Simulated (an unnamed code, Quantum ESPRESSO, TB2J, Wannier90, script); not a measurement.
# TB2J couplings of FeCo against the force theorem without a model, part 2 of 2

How far can couplings from a Wannier model of FeCo be trusted?

Quantum ESPRESSO, Wannier90 and TB2J, beside the unnamed code; PBE, plane waves, collinear spins.

So far. Step 2 (The magnetic state): The run ends antiferromagnetic; some typed moments changed sign, turned or fell under 0.15 μB.

### Step 7. Couplings by TB2J, mesh 9×9×9

TB2J builds Green's functions from the two spin models and rotates the on-site exchange splitting of each magnetic atom.

Command:

```bash
$ OMP_NUM_THREADS=1 wann2J.py --posfile POSCAR --efermi 18.0782 --kmesh 9 9 9 --elements Co Fe --prefix_up w_up --prefix_down w_dn --emin -9.9 --nz 60 --rcut 8 --np 1 --output_path TB2J_results > tb2j.out
```

Numbers of over 12 decimals in the logs are rounded to 6 here.

The program printed:

```text
TB2J version 0.9.22
Copyright (C) 2018-2026  TB2J group.
This software is distributed with the 2-Clause BSD License, without any warranty. For more details, see the LICENSE file delivered with this software.
Reading atomic structure from file ./POSCAR.
Reading Wannier90 hamiltonian: spin up.
Reading Wannier90 hamiltonian: spin down.
Starting to calculate exchange.
Using CPU for calculation.
starting to prepare eigenvalues and eigenvectors for 729 k-points...
Finished preparing eigenvalues and eigenvectors.
starting to prepare eigenvalues and eigenvectors for 729 k-points...
Finished preparing eigenvalues and eigenvectors.
A gap is found at -12.127477, set emin to it.
Green's function Calculation started.
All calculation finished. The results are in TB2J_results directory.
```

exchange.out, its first lines:

```text
==========================================================================================
Information:
Exchange parameters generated by TB2J 0.9.22
 Input from collinear Wannier90 data.
 Tight binding data from ./.
 Prefix of wannier function files:w_up and w_dn.
Warning: Please check if the noise level of Wannier function Hamiltonian to make sure it is much smaller than the exchange values.

Wannier90 WS interpolation: global ndegen Wigner-Seitz weights (scheme 1).

==========================================================================================
Cell (Angstrom):
5.71400000  0.00000000  0.00000000
2.85700000  2.85700000  0.00000000
2.85700000  0.00000000  2.85700000

==========================================================================================
Atoms:
(Note: charge and magmoms only count the wannier functions.)
Atom number        x             y             z       w_charge  w_magmom
Fe1             7.14250000    1.42850000    1.42850000    7.9273    2.8961
Fe2             4.28550000    1.42850000    1.42850000    7.7805   -2.9984
Co1             0.00000000    0.00000000    0.00000000    9.1281    0.0330
Co2             2.85700000    0.00000000    0.00000000    9.1888   -0.0332
Total                                                    34.0247   -0.1025

==========================================================================================
Orbitals used in decomposition:
The name of the orbitals for the decomposition:
Fe1 : ['orb_1', 'orb_2', 'orb_3', 'orb_4', 'orb_5', 'orb_6', 'orb_7', 'orb_8', 'orb_9']
Fe2 : ['orb_1', 'orb_2', 'orb_3', 'orb_4', 'orb_5', 'orb_6', 'orb_7', 'orb_8', 'orb_9']
Co1 : ['orb_1', 'orb_2', 'orb_3', 'orb_4', 'orb_5', 'orb_6', 'orb_7', 'orb_8', 'orb_9']
Co2 : ['orb_1', 'orb_2', 'orb_3', 'orb_4', 'orb_5', 'orb_6', 'orb_7', 'orb_8', 'orb_9']

==========================================================================================
Exchange:
    i      j          R        J_iso(meV)          vector          distance(A)
----------------------------------------------------------------------------------------
   Co1   Fe1   ( -1,   0,   0)  0.2920   ( 1.428,  1.429,  1.429)  2.474
J_iso:  0.2920
Combined J tensor (meV) [J = Jiso*I + DMI_antisymmetric + Jani_symmetric]:
[[0.292 0.    0.   ]
 [0.    0.292 0.   ]
 [0.    0.    0.292]]
----------------------------------------------------------------------------------------
   Co1   Fe2   ( -1,   0,   0) -0.2698   (-1.428,  1.429,  1.429)  2.474
J_iso: -0.2698
Combined J tensor (meV) [J = Jiso*I + DMI_antisymmetric + Jani_symmetric]:
[[-0.27  0.    0.  ]
 [ 0.   -0.27  0.  ]
 [ 0.    0.   -0.27]]
----------------------------------------------------------------------------------------
   Co2   Fe1   ( -1,   0,   0) -0.2866   (-1.429,  1.429,  1.429)  2.474
J_iso: -0.2866
Combined J tensor (meV) [J = Jiso*I + DMI_antisymmetric + Jani_symmetric]:
[[-0.287  0.     0.   ]
 [ 0.    -0.287  0.   ]
 [ 0.     0.    -0.287]]
----------------------------------------------------------------------------------------
   Fe2   Co2   ( -1,   1,   1)  0.3224   (-1.429,  1.429,  1.429)  2.474
```

### Step 8. The force theorem without a model

The input, input.yaml:

```yaml
crystal:
  lattice:
    - [5.714, 0.0, 0.0]
    - [2.857, 2.857, 0.0]
    - [2.857, 0.0, 2.857]
  atoms:
    - { symbol: Fe, position: [0.75, 0.5, 0.5], spin: 2.8 }
    - { symbol: Fe, position: [0.25, 0.5, 0.5], spin: -2.8 }
    - { symbol: Co, position: [0.0, 0.0, 0.0], spin: 2.0 }
    - { symbol: Co, position: [0.5, 0.0, 0.0], spin: -2.0 }
magnetization:
  spin_polarized: true
kpoints:
  mp_grid: { grid: [6, 6, 6] }
scf:
  occupations: { method: fermi_dirac, width: 0.1 }
  max_iter: 120
hamiltonian:
  xc: pbe
output:
  eigenstates:
    nscf_kmesh: { grid: [9, 9, 9] }
    top_band: c99
    exchange_couplings: { magnetic: [{ species: Co }, { species: Fe }], moments: rigid }
```

Command:

```bash
$ dft run input.yaml --threads 2 --pin off --max-ram 5120MiB --backend cpu --events-out ev --progress --plain --runs-dir out
```

The program printed:

```text
Engine: dft, aarch64-unknown-linux-gnu
Pseudopotentials: kind: paw
Pseudopotential: Fe, paw, valence charge 16, recommended cutoff 420 eV (normal), Fe.paw
Pseudopotential: Co, paw, valence charge 17, recommended cutoff 420 eV (normal), Co.paw
Functional definition: PBE
  parameter kappa = 0.804
  parameter beta = 0.066725
  exchange = pbe_x(kappa = kappa, mu = beta*pi^2/3)
[...]
k-point 2 ↑: bands = [... 29 lower, 16.7507, 17.2865, 17.3528, 17.3528, 17.6350, 18.1303, 18.5720, 18.6152, ... 9 higher]
  k-point 15 ↓: bands = [... 29 lower, 16.7768, 17.2449, 17.2449, 17.6681, 18.1642, 18.1642, 18.6843, 18.6843, ... 9 higher]
Error: eigenstates: the calculation of exchange couplings failed: output.eigenstates.exchange_couplings.magnetic names atoms without a moment: [2, 3], counted from 0. Name the atoms whose moments the couplings are to be between. The table of eigenstates is unaffected
[key lines of the parts left out:]
SCF converged after 17 iterations
Magnetization: 0.0000 μB (33.0000 up, 33.0000 down)
Free energy (F): -19212.663560 eV
Fermi energy:    17.779742 eV
```

The job ended after 65 s (2 threads; peak memory 0.59 GiB).

The run ended with an error.

The program's message: “Error: eigenstates: the calculation of exchange couplings failed: output.eigenstates.exchange_couplings.magnetic names atoms without a moment: [2, 3], counted from 0. Name the atoms whose moments the …”

### Step 9. What came out

```json
{
 "check of the couplings": "not completed"
}
```

In words: The reference run failed, so the TB2J couplings stand unchecked.

[Logs and program files are shortened in this print: banners, set-up blocks, solver, clock and traceback lines can be left out without a mark of their own.]

[Logs are printed without paths, hosts, clocks, repeated set-up lines and the standing remarks that a program may print on its own settings, such as how far it seeks lower states.]

[Hosts, paths, dates, database ids (printed as entryN), source tags and the programs' standing remarks are cut or masked in the printed files.]

[Where a cell is said to come from a database of computed structures, the database is the Materials Project.]

[Lattice constants of own cells that a recipe calls measured were typed without a cited source.]

[This study's Quantum ESPRESSO runs used version 7.5.]
